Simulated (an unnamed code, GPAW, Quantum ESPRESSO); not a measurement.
# Bands by layer and vacuum level of monolayer T-VS2, part 5 of 8

Aim: the bands that angle-resolved photoemission would see on monolayer T-VS2, and the vacuum level.

unnamed code, Quantum ESPRESSO 7.5 and GPAW 26.7.0; DFT, PBEsol, plane-wave PAW, default files, scalar-relativistic (the session's first sound run).

So far. Step 3 (Bands by layer): The largest force component on a free atom is 0.047 eV/Å, a little over the usual target of 0.03 eV/Å. At the Fermi level the DOS is 1.95 states/eV a cell, and on the broadened curves V 3d holds 75 % of the total there. Step 4 (With spin–orbit coupling): Of the bands kept, 4 cross the Fermi level on this path (spinor bands, one electron each).

### 7. Projected DOS and spectra

Level of this step: DFT, PBEsol, plane waves, ultrasoft GBRV pseudopotentials, scalar-relativistic (Quantum ESPRESSO).

projwfc.x splits the states by atom and shell, which the spectra need, since each shell has its own cross section.

File projwfc.in:

```
&projwfc
  prefix = 'pes'
  outdir = './tmp'
  filpdos = 'pes'
  ngauss = 0
  degauss = 0.01102
  DeltaE = 0.05
  Emin = -31.02
  Emax = 10.98
/
```

Run with:

```sh
> OMP_NUM_THREADS=1 mpirun -n 4 projwfc.x -in projwfc.in > projwfc.out
```

The log of the run:

```text
[banner, memory and clock lines left out]
Program PROJWFC v.7.5 starts

          URL

     ./tmp/pes.save/

     IMPORTANT: XC functional enforced from input :
     Exchange-correlation= PBESOL
                           (   1   4  10   8   0   0   0)
     Any further DFT definition will be discarded
     Please, verify this is what you really want

     negative rho (up, down):  9.180E-04 1.605E-03

     Gaussian broadening (read from input): ngauss,degauss=   0    0.011020

     Calling projwave ....
     one sub-group per band group will be used

     linear algebra parallelized on   4 procs

  Problem Sizes
  natomwfc =           18
  nx       =            9
  nbnd     =           21
  nkstot   =           38
  npwx     =         1203
  nkb      =           54

     Atomic states used for projection
     (read from pseudopotential files):

     state #   1: atom   1 (S  ), wfc  1 (l=0 m= 1)
     state #   2: atom   1 (S  ), wfc  2 (l=1 m= 1)
     state #   3: atom   1 (S  ), wfc  2 (l=1 m= 2)
     state #   4: atom   1 (S  ), wfc  2 (l=1 m= 3)
     state #   5: atom   2 (V  ), wfc  1 (l=0 m= 1)
     state #   6: atom   2 (V  ), wfc  2 (l=1 m= 1)
     state #   7: atom   2 (V  ), wfc  2 (l=1 m= 2)
     state #   8: atom   2 (V  ), wfc  2 (l=1 m= 3)
     state #   9: atom   2 (V  ), wfc  3 (l=0 m= 1)
     state #  10: atom   2 (V  ), wfc  4 (l=2 m= 1)
     state #  11: atom   2 (V  ), wfc  4 (l=2 m= 2)
     state #  12: atom   2 (V  ), wfc  4 (l=2 m= 3)
     state #  13: atom   2 (V  ), wfc  4 (l=2 m= 4)
     state #  14: atom   2 (V  ), wfc  4 (l=2 m= 5)
     state #  15: atom   3 (S  ), wfc  1 (l=0 m= 1)
     state #  16: atom   3 (S  ), wfc  2 (l=1 m= 1)
     state #  17: atom   3 (S  ), wfc  2 (l=1 m= 2)
     state #  18: atom   3 (S  ), wfc  2 (l=1 m= 3)

 k =   0.0000000000  0.0000000000  0.0000000000
==== e(   1) =   -65.94450 eV ====
     psi = 0.976*[#   5]+0.007*[#   2]+0.007*[#  16]+0.007*[#   9]+0.001*[#   1]
          +0.001*[#  15]
    |psi|^2 = 1.000
==== e(   2) =   -39.88528 eV ====
     psi = 0.499*[#   7]+0.499*[#   8]
    |psi|^2 = 1.000
==== e(   3) =   -39.88528 eV ====
     psi = 0.499*[#   7]+0.499*[#   8]
    |psi|^2 = 1.000
==== e(   4) =   -39.82086 eV ====
     psi = 0.992*[#   6]+0.003*[#   1]+0.003*[#  15]
    |psi|^2 = 1.000
==== e(   5) =   -15.25491 eV ====
     psi = 0.418*[#   9]+0.277*[#   1]+0.277*[#  15]+0.012*[#   5]+0.008*[#   2]
          +0.008*[#  16]
    |psi|^2 = 0.999
==== e(   6) =   -13.88819 eV ====
     psi = 0.493*[#   1]+0.493*[#  15]+0.006*[#   6]+0.001*[#   2]+0.001*[#  16]

    |psi|^2 = 0.995
==== e(   7) =    -6.30676 eV ====
     psi = 0.325*[#   2]+0.325*[#  16]+0.232*[#  10]+0.039*[#   1]+0.039*[#  15]
          +0.019*[#   9]+0.011*[#   5]
    |psi|^2 = 0.990
==== e(   8) =    -4.18214 eV ====
     psi = 0.224*[#  13]+0.224*[#  14]+0.098*[#   3]+0.098*[#   4]+0.098*[#  17]
          +0.098*[#  18]+0.074*[#  11]+0.074*[#  12]
    |psi|^2 = 0.990
==== e(   9) =    -4.18214 eV ====
     psi = 0.224*[#  13]+0.224*[#  14]+0.098*[#   3]+0.098*[#   4]+0.098*[#  17]
          +0.098*[#  18]+0.074*[#  11]+0.074*[#  12]
    |psi|^2 = 0.990
==== e(  10) =    -2.79629 eV ====
     psi = 0.496*[#   2]+0.496*[#  16]+0.002*[#   6]+0.001*[#   1]+0.001*[#  15]

    |psi|^2 = 0.997
==== e(  11) =    -1.55112 eV ====
     psi = 0.338*[#  11]+0.338*[#  12]+0.151*[#  13]+0.151*[#  14]+0.002*[#   3]
          +0.002*[#   4]+0.002*[#  17]+0.002*[#  18]
    |psi|^2 = 0.984
==== e(  12) =    -1.55112 eV ====
     psi = 0.338*[#  11]+0.338*[#  12]+0.151*[#  13]+0.151*[#  14]+0.002*[#   3]
          +0.002*[#   4]+0.002*[#  17]+0.002*[#  18]
    |psi|^2 = 0.984
==== e(  13) =    -0.90781 eV ====
     psi = 0.736*[#  10]+0.111*[#   2]+0.111*[#  16]+0.007*[#   1]+0.007*[#  15]
          +0.003*[#   9]+0.001*[#   5]
    |psi|^2 = 0.977
==== e(  14) =    -0.81947 eV ====
     psi = 0.247*[#   3]+0.247*[#   4]+0.247*[#  17]+0.247*[#  18]
    |psi|^2 = 0.991
==== e(  15) =    -0.81947 eV ====
     psi = 0.247*[#   3]+0.247*[#   4]+0.247*[#  17]+0.247*[#  18]
    |psi|^2 = 0.991
==== e(  16) =     2.24263 eV ====
     psi = 0.149*[#   3]+0.149*[#   4]+0.149*[#  17]+0.149*[#  18]+0.118*[#  13]
          +0.118*[#  14]+0.078*[#  11]+0.078*[#  12]
    |psi|^2 = 0.990
[...]
psi = 0.149*[#   3]+0.149*[#   4]+0.149*[#  17]+0.149*[#  18]+0.118*[#  13]
          +0.118*[#  14]+0.078*[#  11]+0.078*[#  12]
[...]
psi = 0.077*[#   9]+0.024*[#   1]+0.024*[#  15]+0.008*[#  10]+0.006*[#   2]
          +0.006*[#  16]
[...]
psi = 0.101*[#   9]+0.031*[#   1]+0.031*[#  15]+0.008*[#   2]+0.008*[#  16]
          +0.005*[#  10]
[...]
psi = 0.001*[#   1]+0.001*[#  15]
[...]
k =   0.0000000000  0.0962250449  0.0000000000
[...]
psi = 0.977*[#   5]+0.007*[#   2]+0.007*[#  16]+0.005*[#   9]+0.001*[#   1]
          +0.001*[#  15]
[...]
psi = 0.498*[#   7]+0.498*[#   8]
[...]
psi = 0.499*[#   7]+0.499*[#   8]
[...]
psi = 0.991*[#   6]+0.003*[#   1]+0.003*[#  15]
[...]
psi = 0.402*[#   9]+0.283*[#   1]+0.283*[#  15]+0.011*[#   5]+0.008*[#   2]
          +0.008*[#  16]
[...]
+0.002*[#   3]+0.002*[#   4]+0.002*[#  17]+0.002*[#  18]+0.001*[#   2]
          +0.001*[#  16]
[...]
+0.021*[#   9]+0.010*[#   5]
[...]
+0.093*[#  18]+0.060*[#  11]+0.060*[#  12]+0.050*[#   2]+0.050*[#  16]

[...]
+0.101*[#  18]+0.082*[#  11]+0.082*[#  12]
[...]
+0.016*[#   4]+0.016*[#  17]+0.016*[#  18]+0.003*[#   6]
[...]
+0.095*[#  18]+0.067*[#  13]+0.067*[#  14]+0.033*[#  10]+0.008*[#   1]
          +0.008*[#  15]+0.007*[#   2]+0.007*[#  16]+0.004*[#   9]
[...]
+0.065*[#   4]+0.065*[#  17]+0.065*[#  18]
[...]
+0.048*[#   2]+0.048*[#  16]+0.046*[#   3]+0.046*[#   4]+0.046*[#  17]
          +0.046*[#  18]+0.012*[#   1]+0.012*[#  15]+0.007*[#   9]+0.001*[#   5]

[...]
+0.071*[#  12]+0.056*[#  13]+0.056*[#  14]
[...]
+0.061*[#   2]+0.061*[#  16]+0.034*[#  11]+0.034*[#  12]+0.025*[#  13]
          +0.025*[#  14]+0.001*[#   9]
[...]
+0.123*[#  14]+0.090*[#  11]+0.090*[#  12]+0.008*[#   1]+0.008*[#  15]
          +0.002*[#   2]+0.002*[#  16]
[...]
+0.112*[#  14]+0.089*[#  11]+0.089*[#  12]
[...]
+0.005*[#  16]
[...]
+0.019*[#   2]+0.019*[#  16]
[...]
+0.017*[#  17]+0.017*[#  18]+0.016*[#  10]+0.012*[#   9]
[...]
+0.004*[#  16]+0.001*[#   5]
[...]
+0.002*[#  13]+0.002*[#  14]+0.001*[#  11]+0.001*[#  12]
[...]
+0.001*[#  11]+0.001*[#  12]+0.001*[#  17]+0.001*[#  18]
[...]
psi = 0.031*[#   9]+0.003*[#  11]+0.003*[#  12]
[...]
k =   0.0000000000 -0.5773502692  0.0000000000
[...]
+0.025*[#  13]+0.025*[#  14]+0.002*[#   2]+0.002*[#  16]
[...]
psi = 0.466*[#  13]+0.466*[#  14]+0.033*[#  11]+0.033*[#  12]
[...]
+0.003*[#   2]+0.003*[#  16]
[...]
psi = 0.007*[#   2]+0.007*[#  16]
[...]
k =   0.0833333333  0.1443375673  0.0000000000
[...]
psi = 0.497*[#   7]+0.497*[#   8]+0.002*[#   9]
[...]
psi = 0.499*[#   7]+0.499*[#   8]
[...]
psi = 0.991*[#   6]+0.002*[#   1]+0.002*[#  15]
[...]
+0.024*[#   9]+0.008*[#   5]
[...]
psi = 0.002*[#  13]+0.002*[#  14]
[...]
psi = 0.002*[#   3]+0.002*[#   4]+0.002*[#  17]+0.002*[#  18]
[...]
k =   0.0833333333  0.2405626122  0.0000000000
[...]
psi = 0.498*[#   7]+0.498*[#   8]
[...]
psi = 0.003*[#  13]+0.003*[#  14]
[...]
psi = 0.003*[#  13]+0.003*[#  14]
[...]
k =   0.0833333333  0.3367876571  0.0000000000
[...]
psi = 0.498*[#   7]+0.498*[#   8]
[...]
k =   0.0833333333  0.4330127019  0.0000000000
[...]
psi = 0.026*[#   9]+0.002*[#  11]+0.002*[#  12]+0.001*[#  10]
[...]
k =   0.0833333333  0.5292377468  0.0000000000
[...]
k =   0.1666666667  0.2886751346  0.0000000000
[...]
psi = 0.498*[#   7]+0.498*[#   8]
[...]
k =   0.1666666667  0.3849001795  0.0000000000
[...]
k =   0.1666666667  0.4811252244  0.0000000000
[...]
k =   0.1666666667  0.5773502693  0.0000000000
[...]
k =   0.2500000000  0.4330127020  0.0000000000
[...]
k =   0.2500000000  0.5292377468  0.0000000000
[...]
k =   0.3333333333  0.5773502693  0.0000000000
[...]
k =   0.0000000000  0.0000000000  0.0000000000
[...]
psi = 0.499*[#   7]+0.499*[#   8]
[...]
psi = 0.247*[#   3]+0.247*[#   4]+0.247*[#  17]+0.247*[#  18]
[...]
psi = 0.247*[#   3]+0.247*[#   4]+0.247*[#  17]+0.247*[#  18]
[...]
psi = 0.001*[#   1]+0.001*[#  15]
[...]
k =   0.0000000000  0.0962250449  0.0000000000
[...]
psi = 0.498*[#   7]+0.498*[#   8]
[...]
psi = 0.499*[#   7]+0.499*[#   8]
[...]
psi = 0.991*[#   6]+0.003*[#   1]+0.003*[#  15]
[...]
psi = 0.002*[#   3]+0.002*[#   4]+0.002*[#  17]+0.002*[#  18]
[...]
k =   0.0000000000  0.1924500897  0.0000000000
[...]
psi = 0.497*[#   7]+0.497*[#   8]+0.002*[#   9]
[...]
psi = 0.499*[#   7]+0.499*[#   8]
[...]
psi = 0.991*[#   6]+0.002*[#   1]+0.002*[#  15]
[...]
psi = 0.003*[#  13]+0.003*[#  14]
[...]
psi = 0.002*[#  13]+0.002*[#  14]
[...]
k =   0.0000000000  0.2886751346  0.0000000000
[...]
psi = 0.498*[#   7]+0.498*[#   8]
[...]
+0.002*[#   7]+0.002*[#   8]
[...]
psi = 0.004*[#  13]+0.004*[#  14]+0.003*[#   9]
[...]
+0.001*[#  17]+0.001*[#  18]
[...]
k =   0.0000000000  0.3849001795  0.0000000000
[...]
+0.002*[#   1]+0.002*[#  15]
[...]
+0.003*[#   8]
[...]
+0.003*[#   6]+0.001*[#   9]
[...]
+0.001*[#   6]
[...]
+0.002*[#   8]
[...]
+0.007*[#  11]+0.007*[#  12]+0.004*[#   6]+0.003*[#   9]
[...]
+0.009*[#   3]+0.009*[#   4]+0.009*[#  17]+0.009*[#  18]
[...]
+0.013*[#  12]+0.011*[#   9]+0.002*[#   1]+0.002*[#  15]
[...]
+0.018*[#  17]+0.018*[#  18]+0.017*[#  10]
[...]
+0.121*[#  18]+0.024*[#  13]+0.024*[#  14]
[...]
+0.002*[#  11]+0.002*[#  12]+0.001*[#  10]
[...]
+0.006*[#  18]+0.002*[#   5]+0.001*[#  10]
[...]
k =   0.0000000000  0.4811252244  0.0000000000
[...]
+0.003*[#  18]+0.001*[#   2]+0.001*[#  16]
[...]
+0.002*[#  15]
[...]
+0.001*[#  18]
[...]
+0.001*[#   5]
[...]
+0.001*[#   9]+0.001*[#   6]
[...]
+0.002*[#   8]
[...]
+0.131*[#  18]+0.024*[#  13]+0.024*[#  14]
[...]
+0.044*[#  18]+0.028*[#  13]+0.028*[#  14]+0.011*[#   1]+0.011*[#  15]
          +0.007*[#   9]+0.005*[#  11]+0.005*[#  12]+0.002*[#   6]
[...]
+0.019*[#  14]+0.006*[#  11]+0.006*[#  12]+0.002*[#   7]+0.002*[#   8]

[...]
+0.066*[#   2]+0.066*[#  16]+0.012*[#   1]+0.012*[#  15]+0.008*[#   9]
          +0.007*[#   3]+0.007*[#   4]+0.007*[#  17]+0.007*[#  18]
[...]
+0.012*[#   4]+0.012*[#  17]+0.012*[#  18]
[...]
psi = 0.534*[#  10]+0.147*[#  13]+0.147*[#  14]+0.023*[#   9]+0.019*[#   3]
          +0.019*[#   4]+0.019*[#  17]+0.019*[#  18]+0.017*[#  11]+0.017*[#  12]
          +0.017*[#   2]+0.017*[#  16]
    |psi|^2 = 0.997
==== e(  16) =     2.30935 eV ====
     psi = 0.243*[#  11]+0.243*[#  12]+0.119*[#   3]+0.119*[#   4]+0.119*[#  17]
          +0.119*[#  18]+0.012*[#  13]+0.012*[#  14]
    |psi|^2 = 0.985
==== e(  17) =     2.48863 eV ====
     psi = 0.190*[#  11]+0.190*[#  12]+0.128*[#   2]+0.128*[#  16]+0.077*[#  13]
          +0.077*[#  14]+0.029*[#   1]+0.029*[#  15]+0.022*[#  10]+0.016*[#   3]
          +0.016*[#   4]+0.016*[#  17]+0.016*[#  18]+0.012*[#   9]
    |psi|^2 = 0.948
==== e(  18) =     5.07758 eV ====
     psi = 0.050*[#   9]+0.006*[#  11]+0.006*[#  12]+0.004*[#   3]+0.004*[#   4]
          +0.004*[#  17]+0.004*[#  18]+0.004*[#   1]+0.004*[#  15]+0.004*[#   2]
          +0.004*[#  16]+0.001*[#   5]
    |psi|^2 = 0.097
==== e(  19) =     5.65571 eV ====
     psi = 0.282*[#   9]+0.016*[#   2]+0.016*[#  16]+0.014*[#   1]+0.014*[#  15]
          +0.012*[#   3]+0.012*[#   4]+0.012*[#  17]+0.012*[#  18]+0.006*[#   5]
          +0.003*[#  13]+0.003*[#  14]+0.002*[#  11]+0.002*[#  12]
    |psi|^2 = 0.404
==== e(  20) =     6.75587 eV ====
     psi = 0.015*[#   9]+0.010*[#  13]+0.010*[#  14]+0.006*[#   2]+0.006*[#  16]
          +0.003*[#   1]+0.003*[#  15]+0.002*[#  10]+0.002*[#  11]+0.002*[#  12]
          +0.001*[#   3]+0.001*[#   4]+0.001*[#  17]+0.001*[#  18]
    |psi|^2 = 0.063
==== e(  21) =     7.04353 eV ====
     psi = 0.038*[#   9]+0.003*[#  11]+0.003*[#  12]+0.001*[#   3]+0.001*[#   4]
          +0.001*[#  17]+0.001*[#  18]
    |psi|^2 = 0.052

 k =   0.0000000000 -0.5773502692  0.0000000000
==== e(   1) =   -65.30330 eV ====
     psi = 0.974*[#   5]+0.008*[#   9]+0.004*[#   3]+0.004*[#   4]+0.004*[#  17]
          +0.004*[#  18]
    |psi|^2 = 1.000
==== e(   2) =   -39.40350 eV ====
```

Hardware: 4 MPI ranks of Arm Neoverse V2, shared host.

Numbers from this step:

* share of occupied states in no projected shell: 0.0108 of the occupied states in the window
* DOS at the Fermi level: 1.921 states/eV/cell

This run's widths, added to any smearing of the DOS itself: Gaussian 0.15 eV, Lorentzian 0.05 eV plus 0.08 an eV of depth. Intensity against binding energy, zero at the Fermi level; values in % of the maximum within 13 eV:

| binding energy (eV) | 21.2 eV | 40.8 eV | 60 eV | 1486.7 eV | 9251.7 eV |
| --- | --- | --- | --- | --- | --- |
| -1 | 1.06 | 1.08 | 1.10 | 0.800 | 0.355 |
| 0 | 30.7 | 46.7 | 40.7 | 11.4 | 2.20 |
| 1 | 28.7 | 26.1 | 27.0 | 16.0 | 3.45 |
| 2 | 59.1 | 42.7 | 48.9 | 38.9 | 10.4 |
| 3 | 96.0 | 96.3 | 96.2 | 53.0 | 13.0 |
| 4 | 45.1 | 38.2 | 40.9 | 29.3 | 9.12 |
| 5 | 45.3 | 34.1 | 38.5 | 31.6 | 10.5 |
| 6 | 10.4 | 8.17 | 9.10 | 7.95 | 3.35 |
| 7 | 2.03 | 1.92 | 2.10 | 2.55 | 1.65 |
| 8 | 0.968 | 1.25 | 1.35 | 2.42 | 2.00 |
| 9 | 0.585 | 1.25 | 1.34 | 3.33 | 3.07 |
| 10 | 0.396 | 1.85 | 1.97 | 5.99 | 5.83 |
| 11 | 0.288 | 4.44 | 4.72 | 15.8 | 15.7 |
| 12 | - | 20.9 | 22.1 | 76.2 | 76.1 |
| 13 | - | 16.8 | 18.1 | 66.4 | 66.9 |
| 14 | - | 5.77 | 6.31 | 24.6 | 25.2 |
| 15 | - | 1.97 | 2.14 | 7.93 | 8.07 |
| 16 | - | 0.947 | 1.02 | 3.60 | 3.62 |

Spectra as before, but with a recipe of its own (widths, and in some runs the light), which changes peak heights and what is resolved: Gaussian 0.15 eV, Lorentzian 0.05 eV plus 0.08 times the binding energy, unpolarised light, analyser at 60°, emission 75° from the normal, Fermi edge at 20 K; some photon energies differ too.

(Part 5 of 8 ends here.)

[Logs are printed without paths, hosts, clocks, repeated set-up lines and the standing remarks that a program may print on its own settings, such as how far it seeks lower states.]

[Hosts, paths, dates, database ids (printed as entryN), source tags and the programs' standing remarks are cut or masked in the printed files.]

[Maps of the electrostatic potential energy from the unnamed code leave out the sawtooth potential of an applied field or a dipole correction, so their vacuum need not be flat; work functions include it.]
